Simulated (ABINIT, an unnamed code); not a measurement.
# CsPbF3 (Pm-3m): bands and cutoff in G0W0 with ABINIT

Wanted: a converged G0W0 gap of CsPbF3 (Pm-3m), or an estimate of the limit.

Method: PBEsol and many-body steps on it, plane waves, in ABINIT 10.8.3.

## Step 1: Set-up

It takes space group Pm-3m (No. 221, cubic). The conventional cell has a = 4.775 Å, b = 4.775 Å, c = 4.775 Å, α = 90.00°, β = 90.00°, γ = 90.00°. Nearest to Cs lie 12 F at 3.38 Å. Nearest to Pb lie 6 F at 2.39 Å. Nearest to F lie 2 Pb at 2.39 Å and 4 Cs at 3.38 Å. Farther neighbours and most contacts between anions are not listed.

The cell and positions come from the Crystallography Open Database and are kept as given unless a step says otherwise. Spin-orbit coupling is left out unless a step names it.

## Step 2: Empty states on the mesh, 2×2×2 mesh, 216 bands

This step: ABINIT 10.8.3; DFT, PBEsol, plane waves, norm-conserving pseudopotentials.

The sums over transitions need many empty states on a uniform mesh; this step solves for them.

The input, run.abi:

```
acell 3*1.0 Angstrom
rprim 
  4.774800000000 0.000000000000 0.000000000000
  0.000000000000 4.774800000000 0.000000000000
  0.000000000000 0.000000000000 4.774800000000
ntypat 3
znucl 55 82 9
natom 5
typat 1 2 3 3 3
xred 
  0.500000000000 0.500000000000 0.500000000000
  0.000000000000 0.000000000000 0.000000000000
  0.500000000000 0.000000000000 0.000000000000
  0.000000000000 0.500000000000 0.000000000000
  0.000000000000 0.000000000000 0.500000000000
pp_dirpath "pseudos"
pseudos "Cs.upf, Pb.upf, F.upf"
ecut 36
ngkpt 2 2 2
nshiftk 1
shiftk 0 0 0
kptopt 1
chksymbreak 0
iscf -2
irdden 1
istwfk *1
nband 216
nbdbuf 18
tolwfr 1e-09
nstep 60
prtvol 0
indata_prefix "in"
outdata_prefix "out"
tmpdata_prefix "tmp"
```

Launch:

```console
OMP_NUM_THREADS=1 mpirun -n 4 abinit run.abi > log
```

Numbers of over 12 decimals in the logs are rounded to 6 here.

Output:

```text
.Version 10.8.3 of ABINIT. v10.8.2 released Aug 2026.

 Symmetries : space group Pm -3 m (#221); Bravais cP (primitive cubic)
[... echo of the input left out ...]
== DATASET  1 ==================================================================
-   mpi_nproc: 4, omp_nthreads: 1 (-1 if OMP is not activated)

--- !DatasetInfo
iteration_state: {dtset: 1, }
dimensions: {natom: 5, nkpt: 4, mband: 216, nsppol: 1, nspinor: 1, nspden: 1, mpw: 7624, }
cutoff_energies: {ecut:  36.0, pawecutdg:  -1.0, }
[...]
2.80023    2.84757    2.84757    2.84757    2.87053    2.87053    2.87053    2.87471
   2.87471    2.87471    2.91155    2.91155    2.92161    2.97109    2.97117    2.98101
 prteigrs : prtvol=0 or 1, do not print more k-points.

== END DATASET(S) ==============================================================
================================================================================

 -outvars: echo values of variables after computation  --------
            nband         216
             nkpt           4
          spgroup         221
 [... the other variables as echoed above ...]

 Calculation completed.
```

Elapsed: 76 s, on 4 MPI ranks of Arm Neoverse V2, shared host; peak memory 0.48 GiB.

Numbers from this step:

- gap: 2.530 eV
- k of the valence top: 0.5, 0.5, 0.5
- k of the conduction bottom: 0.5, 0.5, 0.5
- least direct gap: 2.530 eV
- k points computed: 4
- lowest point of the top converged band, above the valence top: 72.4351 eV

On this mesh the gap is 2.530 eV.

The density comes from a self-consistent run that is not shown.

## Step 3: Screening, 2×2×2 mesh, 44 bands, screening to 62.6 eV

The RPA dielectric matrix is built and inverted for each q.

This step: RPA screening on PBEsol, plane waves, norm-conserving pseudopotentials.

run.abi, as its differences from that of step 2:

```diff
@@ -23,10 +23,11 @@
 chksymbreak 0
-iscf -2
-irdden 1
 istwfk *1
-nband 216
-nbdbuf 18
-tolwfr 1e-09
-nstep 60
-prtvol 0
+occopt 1
+irdwfk 1
+optdriver 3
+nband 44
+ecuteps 2.3
+inclvkb 2
+awtr 1
+symchi 1
 indata_prefix "in"
```

Output:

```text
.Version 10.8.3 of ABINIT. v10.8.2 released Aug 2026.

 Symmetries : space group Pm -3 m (#221); Bravais cP (primitive cubic)
[... echo of the input left out ...]
== DATASET  1 ==================================================================
-   mpi_nproc: 4, omp_nthreads: 1 (-1 if OMP is not activated)

--- !DatasetInfo
iteration_state: {dtset: 1, }
dimensions: {natom: 5, nkpt: 4, mband: 44, nsppol: 1, nspinor: 1, nspden: 1, mpw: 7624, }
cutoff_energies: {ecut:  36.0, pawecutdg:  -1.0, }
electrons: {nelect:   4.40000000E+01, charge:   0.00000000E+00, occopt:   1.00000000E+00, tsmear:   1.00000000E-02, }

 SCREENING: Calculation of the susceptibility and dielectric matrices

 Based on a program developped by R.W. Godby, V. Olevano, G. Onida, and L. Reining.
 Incorporated in ABINIT by V. Olevano, G.-M. Rignanese, and M. Torrent.
.Using double precision arithmetic ; gwpc =  8

[... cell and pseudopotentials left out ...]
--------------------------------------------------------------------------------

 ==== K-mesh for the wavefunctions ====
 Number of points in the irreducible wedge :     4
[... list of points left out ...]
 Together with 48 symmetry operations and time-reversal symmetry
 yields     8 points in the full Brillouin Zone.

 ==== Q-mesh for the screening function ====
 Number of points in the irreducible wedge :     4
[... list of points left out ...]
 Together with 48 symmetry operations and time-reversal symmetry
 yields     8 points in the full Brillouin Zone.

 setmesh: FFT mesh size selected  =    32x   32x   32
          total number of points  =        32768

 vcoul_init : cutoff-mode = AUXILIARY_FUNCTION
 q-points for optical limit:   1
     1)      0.000010    0.000020    0.000030

- screening: taking advantage of time-reversal symmetry
- Maximum band index for partially occupied states nbvw = 22
- Remaining bands to be divided among processors   nbcw = 22
- Number of bands treated by each node ~5

 Number of electrons calculated from density =   44.0000; Expected =   44.0000
 average of density, n =  0.059895
 r_s =    1.5855
 omega_plasma =   23.6075 [eV]

 calculating chi0 at frequencies [eV] :
  1    0.000000E+00    0.000000E+00
  2    0.000000E+00    2.360755E+01

--------------------------------------------------------------------------------
  q-point number  1        q = ( 0.000000, 0.000000, 0.000000) [r.l.u.]
--------------------------------------------------------------------------------
[... chi0 elements left out ...]
 For q-point:  0.000010 0.000020 0.000030
  dielectric constant =   4.3767
  dielectric constant without local fields =   4.9830

  Average fulfillment of the sum rule on Im[epsilon] for q-point    1 :     19.61  [%]
[... wings left out ...]
  q-point number  2        q = ( 0.500000, 0.000000, 0.000000) [r.l.u.]
--------------------------------------------------------------------------------
[... chi0 elements left out ...]
  Average fulfillment of the sum rule on Im[epsilon] for q-point    2 :     28.60  [%]

 [... 2 further q-points ...]
```

It took 6.6 s on 4 MPI ranks; peak memory 0.78 GiB; 26 s of CPU time.

This step gave:

```yaml
eps_infinity_with_local_fields_on_this_mesh_along_the_program_s_q_direction: 4.377
the_same_without_local_fields: 4.983
plasma_frequency: 23.61 eV
plane_waves_in_the_screening_matrix: 123
```

Local fields lower ε∞ by 12 %. On a Γ-centred mesh this coarse the value itself is usually too large, while a short band sum pulls it down.

## Step 4: 44 bands, 62.6 eV

The self-energy is evaluated for the states that the input lists, and the levels follow from it, in one-shot runs by the linearised quasiparticle equation.

This step: G0W0 on PBEsol, plane waves, norm-conserving pseudopotentials.

run.abi, as its differences from that of step 3:

```diff
@@ -26,8 +26,17 @@
 irdwfk 1
-optdriver 3
+optdriver 4
 nband 44
+gwcalctyp 0
+ecutsigx 36
+symsigma 1
+nkptgw 2
+kptgw 
+  0.5000000000 0.5000000000 0.5000000000
+  0.0000000000 0.0000000000 0.0000000000
+bdgw 
+  19 25
+  20 25
 ecuteps 2.3
-inclvkb 2
-awtr 1
-symchi 1
+irdscr 1
+ppmodel 1
 indata_prefix "in"
```

Output:

```text
.Version 10.8.3 of ABINIT. v10.8.2 released Aug 2026.

 Symmetries : space group Pm -3 m (#221); Bravais cP (primitive cubic)
[... echo of the input left out ...]
== DATASET  1 ==================================================================
-   mpi_nproc: 4, omp_nthreads: 1 (-1 if OMP is not activated)

--- !DatasetInfo
iteration_state: {dtset: 1, }
dimensions: {natom: 5, nkpt: 4, mband: 44, nsppol: 1, nspinor: 1, nspden: 1, mpw: 7624, }
cutoff_energies: {ecut:  36.0, pawecutdg:  -1.0, }
electrons: {nelect:   4.40000000E+01, charge:   0.00000000E+00, occopt:   1.00000000E+00, tsmear:   1.00000000E-02, }

 SIGMA: Calculation of the GW corrections

 Based on a program developped by R.W. Godby, V. Olevano, G. Onida, and L. Reining.
 Incorporated in ABINIT by V. Olevano, G.-M. Rignanese, and M. Torrent.
.Using double precision arithmetic ; gwpc =  8

[... cell and pseudopotentials left out ...]
--------------------------------------------------------------------------------

 ==== K-mesh for the wavefunctions ====
 Number of points in the irreducible wedge :     4
[... list of points left out ...]
 Together with 48 symmetry operations and time-reversal symmetry
 yields     8 points in the full Brillouin Zone.

 ==== Q-mesh for screening function ====
 Number of points in the irreducible wedge :     4
[... list of points left out ...]
 Together with 48 symmetry operations and time-reversal symmetry
 yields     8 points in the full Brillouin Zone.

 vcoul_init : cutoff-mode = AUXILIARY_FUNCTION
 q-points for optical limit:   1
     1)      0.000010    0.000020    0.000030
 setmesh: FFT mesh size selected  =    50x   50x   50
          total number of points  =       125000

 Number of electrons calculated from density =   44.0000; Expected =   44.0000
 average of density, n =  0.059895
 r_s =    1.5855
 omega_plasma =   23.6075 [eV]

 === KS Band Gaps ===
  >>>> For spin  1
   Minimum direct gap =   2.5304 [eV], located at k-point      :   0.5000  0.5000  0.5000
   Fundamental gap    =   2.5304 [eV], Top of valence bands at :   0.5000  0.5000  0.5000
                                       Bottom of conduction at :   0.5000  0.5000  0.5000
 SIGMA fundamental parameters:
 PLASMON POLE MODEL  1
 number of plane-waves for SigmaX                 7521
 number of plane-waves for SigmaC and W            123
 number of plane-waves for wavefunctions          7521
 number of bands                                    44
 number of independent spin polarizations            1
 number of spinorial components                      1
 number of k-points in IBZ                           4
 number of q-points in IBZ                           4
 number of symmetry operations                      48
 number of k-points in BZ                            8
 number of q-points in BZ                            8
 number of frequencies for dSigma/dE                 9
 frequency step for dSigma/dE [eV]                0.25
 number of omega for Sigma on real axis              0
 max omega for Sigma on real axis  [eV]           0.00
 zcut for avoiding poles [eV]                     0.10

 EPSILON^-1 parameters (SCR file):
 dimension of the eps^-1 matrix on file            123
 dimension of the eps^-1 matrix used               123
 number of plane-waves for wavefunctions          7521
 number of bands                                    44
 number of q-points in IBZ                           4
 number of frequencies                               2
 number of real frequencies                          1
 number of imag frequencies                          1

 matrix elements of self-energy operator (all in [eV])

 Perturbative Calculation

--- !SelfEnergy_ee
iteration_state: {dtset: 1, }
kpoint     : [   0.500,    0.500,    0.500, ]
spin       : 1
KS_gap     :    2.530
QP_gap     :    4.674
Delta_QP_KS:    2.144
data: !SigmaeeData |
     Band     E0 <VxcDFT>   SigX SigC(E0)      Z dSigC/dE  Sig(E)    E-E0       E
       19  -0.527 -21.827 -29.360   5.679   0.742  -0.348 -23.202  -1.375  -1.902
       20  -0.527 -21.827 -29.360   5.679   0.742  -0.348 -23.202  -1.375  -1.902
       21  -0.527 -21.827 -29.360   5.679   0.742  -0.348 -23.202  -1.375  -1.902
       22   3.048 -21.458 -25.605   3.285   0.795  -0.258 -22.144  -0.685   2.363
       23   5.579  -9.904  -6.117  -2.075   0.852  -0.173  -8.445   1.458   7.037
       24   5.579  -9.904  -6.117  -2.075   0.852  -0.173  -8.445   1.458   7.037
[...]
--- !SelfEnergy_ee
iteration_state: {dtset: 1, }
kpoint     : [   0.000,    0.000,    0.000, ]
spin       : 1
KS_gap     :    8.096
QP_gap     :   10.800
Delta_QP_KS:    2.703
data: !SigmaeeData |
     Band     E0 <VxcDFT>   SigX SigC(E0)      Z dSigC/dE  Sig(E)    E-E0       E
[...]
23   7.407  -7.730  -3.425  -2.695   0.862  -0.160  -6.342   1.388   8.795
       24   7.539  -7.580  -3.310  -2.618   0.858  -0.165  -6.163   1.417   8.957
       25   7.539  -7.580  -3.310  -2.618   0.858  -0.165  -6.163   1.417   8.957

== END DATASET(S) ==============================================================
================================================================================

 -outvars: echo values of variables after computation  --------
           etotal      0.0000000000E+00
            nband          44
             nkpt           4
          spgroup         221
 [... the other variables as echoed above ...]

 Calculation completed.
```

Run time: 4.3 s. Hardware: 4 MPI ranks; peak memory 0.73 GiB; 17 s of CPU time.

This step gave:

```yaml
g0w0_gap_on_the_points_computed: 4.674 eV
starting_gap_on_the_mesh: 2.530 eV
k_of_the_valence_top: 0.5, 0.5, 0.5
k_of_the_conduction_bottom: 0.5, 0.5, 0.5
z_at_the_valence_top: 0.795
z_at_the_conduction_bottom: 0.852
least_direct_g0w0_gap_on_the_computed_points: 4.674 eV
```

The gap on the mesh goes from 2.53 eV to 4.67 eV, a correction of +2.14 eV.

## Step 5: Screening, 2×2×2 mesh, 94 bands, screening to 114.3 eV

This step: RPA screening on PBEsol, plane waves, norm-conserving pseudopotentials.

run.abi, as its differences from that of step 4:

```diff
@@ -26,17 +26,8 @@
 irdwfk 1
-optdriver 4
-nband 44
-gwcalctyp 0
-ecutsigx 36
-symsigma 1
-nkptgw 2
-kptgw 
-  0.5000000000 0.5000000000 0.5000000000
-  0.0000000000 0.0000000000 0.0000000000
-bdgw 
-  19 25
-  20 25
-ecuteps 2.3
-irdscr 1
-ppmodel 1
+optdriver 3
+nband 94
+ecuteps 4.2
+inclvkb 2
+awtr 1
+symchi 1
 indata_prefix "in"
```

Output:

```text
.Version 10.8.3 of ABINIT. v10.8.2 released Aug 2026.

 Symmetries : space group Pm -3 m (#221); Bravais cP (primitive cubic)
[... echo of the input left out ...]
== DATASET  1 ==================================================================
-   mpi_nproc: 4, omp_nthreads: 1 (-1 if OMP is not activated)

--- !DatasetInfo
iteration_state: {dtset: 1, }
dimensions: {natom: 5, nkpt: 4, mband: 94, nsppol: 1, nspinor: 1, nspden: 1, mpw: 7624, }
cutoff_energies: {ecut:  36.0, pawecutdg:  -1.0, }
electrons: {nelect:   4.40000000E+01, charge:   0.00000000E+00, occopt:   1.00000000E+00, tsmear:   1.00000000E-02, }

 SCREENING: Calculation of the susceptibility and dielectric matrices

 Based on a program developped by R.W. Godby, V. Olevano, G. Onida, and L. Reining.
 Incorporated in ABINIT by V. Olevano, G.-M. Rignanese, and M. Torrent.
.Using double precision arithmetic ; gwpc =  8

[... cell and pseudopotentials left out ...]
--------------------------------------------------------------------------------

 ==== K-mesh for the wavefunctions ====
 Number of points in the irreducible wedge :     4
[... list of points left out ...]
 Together with 48 symmetry operations and time-reversal symmetry
 yields     8 points in the full Brillouin Zone.

 ==== Q-mesh for the screening function ====
 Number of points in the irreducible wedge :     4
[... list of points left out ...]
 Together with 48 symmetry operations and time-reversal symmetry
 yields     8 points in the full Brillouin Zone.

 setmesh: FFT mesh size selected  =    36x   36x   36
          total number of points  =        46656

 vcoul_init : cutoff-mode = AUXILIARY_FUNCTION
 q-points for optical limit:   1
     1)      0.000010    0.000020    0.000030

- screening: taking advantage of time-reversal symmetry
- Maximum band index for partially occupied states nbvw = 22
- Remaining bands to be divided among processors   nbcw = 72
- Number of bands treated by each node ~18

 Number of electrons calculated from density =   44.0000; Expected =   44.0000
 average of density, n =  0.059895
 r_s =    1.5855
 omega_plasma =   23.6075 [eV]

 calculating chi0 at frequencies [eV] :
  1    0.000000E+00    0.000000E+00
  2    0.000000E+00    2.360755E+01

--------------------------------------------------------------------------------
  q-point number  1        q = ( 0.000000, 0.000000, 0.000000) [r.l.u.]
--------------------------------------------------------------------------------
[... chi0 elements left out ...]
 For q-point:  0.000010 0.000020 0.000030
  dielectric constant =   4.4464
  dielectric constant without local fields =   5.1510

  Average fulfillment of the sum rule on Im[epsilon] for q-point    1 :     46.22  [%]
[... wings left out ...]
  q-point number  2        q = ( 0.500000, 0.000000, 0.000000) [r.l.u.]
--------------------------------------------------------------------------------
[... chi0 elements left out ...]
  Average fulfillment of the sum rule on Im[epsilon] for q-point    2 :     56.53  [%]

 [... 2 further q-points ...]
```

Wall time 16 s (4 MPI ranks); peak memory 1.1 GiB.

This step gave:

```
ε∞ with local fields, on this mesh, along the program's q direction : 4.446
the same without local fields                                       : 5.151
plasma frequency                                                    : 23.61 eV
plane waves in the screening matrix                                 : 305
```

[end of part 1 of 2]

[Paths, hosts, dates, memory and timing lines, banners, echoed tables and standing remarks are left out of the program output.]

[Logs are printed without paths, hosts, clocks, repeated set-up lines and the standing remarks that a program may print on its own settings, such as how far it seeks lower states.]

[Runs of the session that timed out or met a known fault of the program may be left out.]

[Hosts, paths, dates, database ids (printed as entryN), source tags and the programs' standing remarks are cut or masked in the printed files.]

[G0W0 gaps are taken among the corrected bands and points alone; a level outside them can change the order at an edge.]

[Where the unnamed code stands beside ABINIT at settings called matched, ABINIT's density can come from a denser mesh and the files from another edition; pairs whose starting gaps differed by over 0.03 eV were left out, so agreement reads better than it is.]
